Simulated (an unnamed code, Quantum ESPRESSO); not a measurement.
# The work function of Ti(0001), 4 layers, one monolayer of H on top sites, level by level, part 5 of 7

How much energy does it take to lift an electron out of Ti(0001), 4 layers, one monolayer of H on top sites, and how far do the settings matter?

Quantum ESPRESSO 7.5; plane-wave DFT, PBE, GBRV ultrasoft pseudopotentials; geometry and cross-check by the unnamed code with PAW datasets.

So far. Step 8 (Ground state: open boundaries by the effective …): The upper level is 6.495 eV against 6.490 eV from the periodic run. Step 9 (Self-consistent run: vdW-DF-cx, GBRV ultrasoft): The upper face goes from 6.495 eV (PBE, GBRV) to 6.572 eV, a change of +0.077 eV.

### 10. SCF with pw.x: rev-vdW-DF2, GBRV ultrasoft

Level of this step: plane-wave DFT, rev-vdW-DF2, GBRV ultrasoft pseudopotentials made under PBE (Quantum ESPRESSO 7.5). input_dft overrides the functional of the files.

The input, gbrv-vdw-df2-b86r.in:

```
&control
  prefix = 'gbrv-vdw-df2-b86r'
  outdir = './out'
  pseudo_dir = './pseudo'
  calculation = 'scf'
  tprnfor = .true.
/
&system
  ibrav = 0
  nat = 5
  ntyp = 2
  ecutwfc = 40
  ecutrho = 200
  input_dft = 'vdw-df2-b86r'
  occupations = 'smearing'
  smearing = 'mv'
  degauss = 0.02
  assume_isolated = 'esm'
  esm_bc = 'bc1'
/
&electrons
  conv_thr = 1e-07
  mixing_beta = 0.4
  electron_maxstep = 120
  mixing_mode = 'local-TF'
/
ATOMIC_SPECIES
  Ti  47.8670  ti_pbe_v1.4.uspp.F.UPF
  H   1.0080  h_pbe_v1.4.uspp.F.UPF
CELL_PARAMETERS angstrom
  2.95000000002073 0.00000000000000 0.00000000000000
  1.47500000001037 2.55477494118205 0.00000000000000
  0.00000000000000 0.00000000000000 26.02690000000000
ATOMIC_POSITIONS crystal
  Ti  0.666666666667 0.666666666667 -0.168718932632
  Ti  0.000000000000 0.000000000000 -0.078723581632
  Ti  0.666666666667 0.666666666667 0.010121148682
  Ti  0.000000000000 0.000000000000 0.101462171440
  H   -0.000000000000 0.000000000000 0.168718932632
K_POINTS automatic
  12 12 1 0 0 0
```

Command:

```bash
$ OMP_NUM_THREADS=1 mpirun -n 4 pw.x -nk 4 -in gbrv-vdw-df2-b86r.in > gbrv-vdw-df2-b86r.out
```

The log of the run:

```text
[banner, memory and clock lines left out]
Program PWSCF v.7.5 starts
[citation notice left out]

[...]
Message from routine setup:
[...]
bravais-lattice index     =            0
     lattice parameter (alat)  =       5.5747  a.u.
     unit-cell volume          =    1323.7126 (a.u.)^3
     number of atoms/cell      =            5
     number of atomic types    =            2
     number of electrons       =        49.00
     number of Kohn-Sham states=           30
     kinetic-energy cutoff     =      40.0000  Ry
     charge density cutoff     =     200.0000  Ry
     scf convergence threshold =      1.0E-07
     mixing beta               =       0.4000
     number of iterations used =            8  local-TF  mixing
     Exchange-correlation= VDW-DF2-B86R
                           (   1   4  26   0   2   0   0)

     Effective Screening Medium Method
     Boundary Conditions: Vacuum-Slab-Vacuum
     total charge in unit cell        =   0.0000
     grid points for fit at edges     =        4

[...]
PseudoPot. # 1 for Ti read from file:
     ./pseudo/ti_pbe_v1.4.uspp.F.UPF
     Pseudo is Ultrasoft + core correction, Zval = 12.0
     Generated by new atomic code, or converted to UPF format
     Using radial grid of  851 points,  6 beta functions with:
                l(1) =   0
                l(2) =   0
                l(3) =   1
                l(4) =   1
                l(5) =   2
                l(6) =   2
     Q(r) pseudized with  6 coefficients,  rinner =    1.000   1.000   1.000
                                                       1.000   1.000

     PseudoPot. # 2 for H  read from file:
     ./pseudo/h_pbe_v1.4.uspp.F.UPF
     Pseudo is Ultrasoft, Zval =  1.0
     Generated by new atomic code, or converted to UPF format
     Using radial grid of  615 points,  2 beta functions with:
                l(1) =   0
                l(2) =   0
     Q(r) pseudized with  8 coefficients,  rinner =    0.700

     atomic species   valence    mass     pseudopotential
     Ti               12.00    47.86700     Ti( 1.00)
     H                 1.00     1.00800     H ( 1.00)

      6 Sym. Ops. (no inversion) found

[...]
number of k points=    19  Marzari-Vanderbilt smearing, width (Ry)=  0.0200
[...]
Dense  grid:    63437 G-vectors     FFT dimensions: (  25,  25, 225)

     Smooth grid:    45343 G-vectors     FFT dimensions: (  24,  24, 200)

     Check: negative core charge=   -0.000003

     Initial potential from superposition of free atoms

     starting charge      44.9998, renormalised to      49.0000

     negative rho (up, down):  1.093E-02 0.000E+00

     %%%%%%%%%%%%%%%%%%%%%%%%%%%%%%%%%%%%%%%%%%%%%%%%%%%%%%%%%%%%%%%%%%%%%%%%
     %                                                                      %
     % You are using vdW-DF, which was implemented by the Thonhauser group. %
     % possible and the two reviews that describe the various versions:     %
     %                                                                      %
     %                                                                      %
     % If you are calculating stress with vdW-DF, please also cite:         %
     %                                                                      %
     %                                                                      %
     %%%%%%%%%%%%%%%%%%%%%%%%%%%%%%%%%%%%%%%%%%%%%%%%%%%%%%%%%%%%%%%%%%%%%%%%

     %%%%%%%%%%%%%%%%%%%%%%%%%%%%%%%%%%%%%%%%%%%%%%%%%%%%%%%%%%%%%%%%%%%%%%%%
     %                                                                      %
     %  vdW-DF NEWS:                                                        %
     %                                                                      %
     %  * vdW-DF3 is now available. DOI: 10.1021/acs.jctc.0c00471           %
     %    use with input_dft = 'vdW-DF3-opt1' or 'vdW-DF3-opt2'             %
     %                                                                      %
     %  * Unscreened and range-separated hybrid vdW-DF-cx functionals       %
     %    DOI: 10.1063/1.4986522 and 10.1088/1361-648X/ac2ad2               %
     %    use with input_dft = 'vdW-DF-cx0'    and 'vdW-DF-ahcx'            %
     %  * Unscreened and range-separated hybrid vdW-DF2-b86r functionals    %
     %    DOI: 10.1063/1.4986522 and DOI: 10.1103/PhysRevX.12.041003        %
     %    use with input_dft = 'vdW-DF2-br0' and 'vdW-DF2-ahbr'             %
     %                                                                      %
     %%%%%%%%%%%%%%%%%%%%%%%%%%%%%%%%%%%%%%%%%%%%%%%%%%%%%%%%%%%%%%%%%%%%%%%%

     Starting wfcs are   41 randomized atomic wfcs

     Self-consistent Calculation

     iteration #  1     ecut=    40.00 Ry     beta= 0.40
     Davidson diagonalization with overlap
     ethr =  1.00E-02,  avg # of iterations =  7.2

     negative rho (up, down):  1.460E-02 0.000E+00

     total energy              =    -477.76217519 Ry
     estimated scf accuracy    <      89.99345715 Ry

     iteration #  2     ecut=    40.00 Ry     beta= 0.40
[...]
negative rho (up, down):  2.899E-02 0.000E+00

[...]
total energy              =    -477.34150653 Ry
     estimated scf accuracy    <      15.37934190 Ry

     iteration #  3     ecut=    40.00 Ry     beta= 0.40
[...]
negative rho (up, down):  6.255E-02 0.000E+00

[...]
total energy              =    -476.25781974 Ry
     estimated scf accuracy    <      10.92984847 Ry

     iteration #  4     ecut=    40.00 Ry     beta= 0.40
[...]
c_bands:  2 eigenvalues not converged
     c_bands:  2 eigenvalues not converged
     c_bands:  1 eigenvalues not converged
[...]
negative rho (up, down):  4.111E-02 0.000E+00

[...]
total energy              =    -478.05681882 Ry
     estimated scf accuracy    <      80.71332190 Ry

     iteration #  5     ecut=    40.00 Ry     beta= 0.40
[...]
negative rho (up, down):  3.552E-02 0.000E+00

[...]
total energy              =    -478.03460361 Ry
     estimated scf accuracy    <      28.76953649 Ry

     iteration #  6     ecut=    40.00 Ry     beta= 0.40
[...]
negative rho (up, down):  3.373E-02 0.000E+00

[...]
total energy              =    -478.06530105 Ry
     estimated scf accuracy    <      11.22934114 Ry

[...]
iteration # 37     ecut=    40.00 Ry     beta= 0.40
[...]
negative rho (up, down):  6.626E-03 0.000E+00

[...]
total energy              =    -478.13210155 Ry
     estimated scf accuracy    <       0.00000051 Ry

     iteration # 38     ecut=    40.00 Ry     beta= 0.40
[...]
negative rho (up, down):  6.623E-03 0.000E+00

[...]
total energy              =    -478.13216491 Ry
     estimated scf accuracy    <       0.00000109 Ry

     iteration # 39     ecut=    40.00 Ry     beta= 0.40
[...]
negative rho (up, down):  6.622E-03 0.000E+00

[...]
total energy              =    -478.13216347 Ry
     estimated scf accuracy    <       0.00000019 Ry

     iteration # 40     ecut=    40.00 Ry     beta= 0.40
[...]
negative rho (up, down):  6.612E-03 0.000E+00

[...]
End of self-consistent calculation

          k = 0.0000 0.0000 0.0000 (  5715 PWs)   bands (ev):

   -62.4852 -62.4329 -62.3349 -62.2309 -38.9651 -38.8450 -38.6015 -38.4889
   -38.4889 -38.4834 -38.4834 -38.3713 -38.3394 -38.3394 -38.2623 -38.2623
   -11.4236 -10.5866  -9.4875  -8.5693  -8.1462  -5.7490  -5.4012  -5.0965
    -4.9691  -4.9256  -4.9235  -4.9207  -4.9031  -4.8118

          k = 0.0000 0.0962 0.0000 (  5701 PWs)   bands (ev):

   -62.4803 -62.4278 -62.3302 -62.2272 -38.9543 -38.8404 -38.6069 -38.5203
   -38.5116 -38.4963 -38.4908 -38.3886 -38.3499 -38.3472 -38.2895 -38.2679
   -11.2370 -10.4131  -9.3269  -8.4190  -8.0262  -5.7811  -5.4963  -5.3664
    -5.1610  -5.0760  -4.9165  -4.8613  -4.8047  -4.7358

[...]
the Fermi energy is    -5.6397 ev

!    total energy              =    -478.13219254 Ry
     estimated scf accuracy    <       0.00000004 Ry
     smearing contrib. (-TS)   =      -0.00230217 Ry
     internal energy E=F+TS    =    -478.12989036 Ry

     The total energy is F=E-TS. E is the sum of the following terms:
     one-electron contribution =    6493.78652800 Ry
     hartree contribution      =   -3264.38198675 Ry
     xc contribution           =     -72.75146707 Ry
     ewald contribution        =   -3634.78296454 Ry

     convergence has been achieved in  40 iterations

     negative rho (up, down):  6.612E-03 0.000E+00

     Forces acting on atoms (cartesian axes, Ry/au):

     atom    1 type  1   force =     0.00000000    0.00000000    0.02483699
     atom    2 type  1   force =     0.00000000    0.00000000   -0.01845423
     atom    3 type  1   force =     0.00000000    0.00000000   -0.00110232
     atom    4 type  1   force =     0.00000000    0.00000000   -0.00553840
     atom    5 type  2   force =     0.00000000    0.00000000    0.00053298

     Total force =     0.031458     Total SCF correction =     0.000758

[...]
```

Numbers from this step:

* free energy: -6505.3199 eV
* Fermi energy: -5.640 eV
* vacuum line at the lower end of the cell, over the Fermi level: 4.615 eV
* vacuum line at the upper end of the cell, over the Fermi level: 6.664 eV

The potential energy, planar mean oscillates, so the rows of the table below give means over windows of 1 Å about each position, cut where the curve ends. Its maxima inside the range that stand out by 2 % of the span (Å: eV): -3.2: -0.109, -0.9: -0.449, 1.5: -0.232. Its minima: -4.4: -19.5, -2.1: -19.2, 0.2: -19.2, 2.7: -19.6.

Electrostatic potential energy of an electron; zero at the Fermi level. Table of potential energy, planar mean by z; means over each step:

```csv
z (Å),"potential energy, planar mean (eV)"
-12,4.62
-11,4.62
-10,4.61
-9,4.61
-8,4.58
-7,4.35
-6,2.71
-5,-8.27
-4,-11.9
-3,-2.85
-2,-15.5
-1,-2.40
0,-13.8
1,-5.88
2,-7.45
3,-12.9
4,1.83
5,5.39
6,6.60
7,6.66
8,6.66
9,6.66
10,6.66
11,6.66
12,6.66
```

The upper face goes from 6.495 eV (PBE, GBRV) to 6.664 eV, a change of +0.169 eV.

(Continued in part 6 of 7.)

[Logs are printed without paths, hosts, clocks, repeated set-up lines and the standing remarks that a program may print on its own settings, such as how far it seeks lower states.]

[Hosts, paths, dates, database ids (printed as entryN), source tags and the programs' standing remarks are cut or masked in the printed files.]

[Maps of the electrostatic potential energy from the unnamed code leave out the sawtooth potential of an applied field or a dipole correction, so their vacuum need not be flat; planar profiles and work functions include it.]
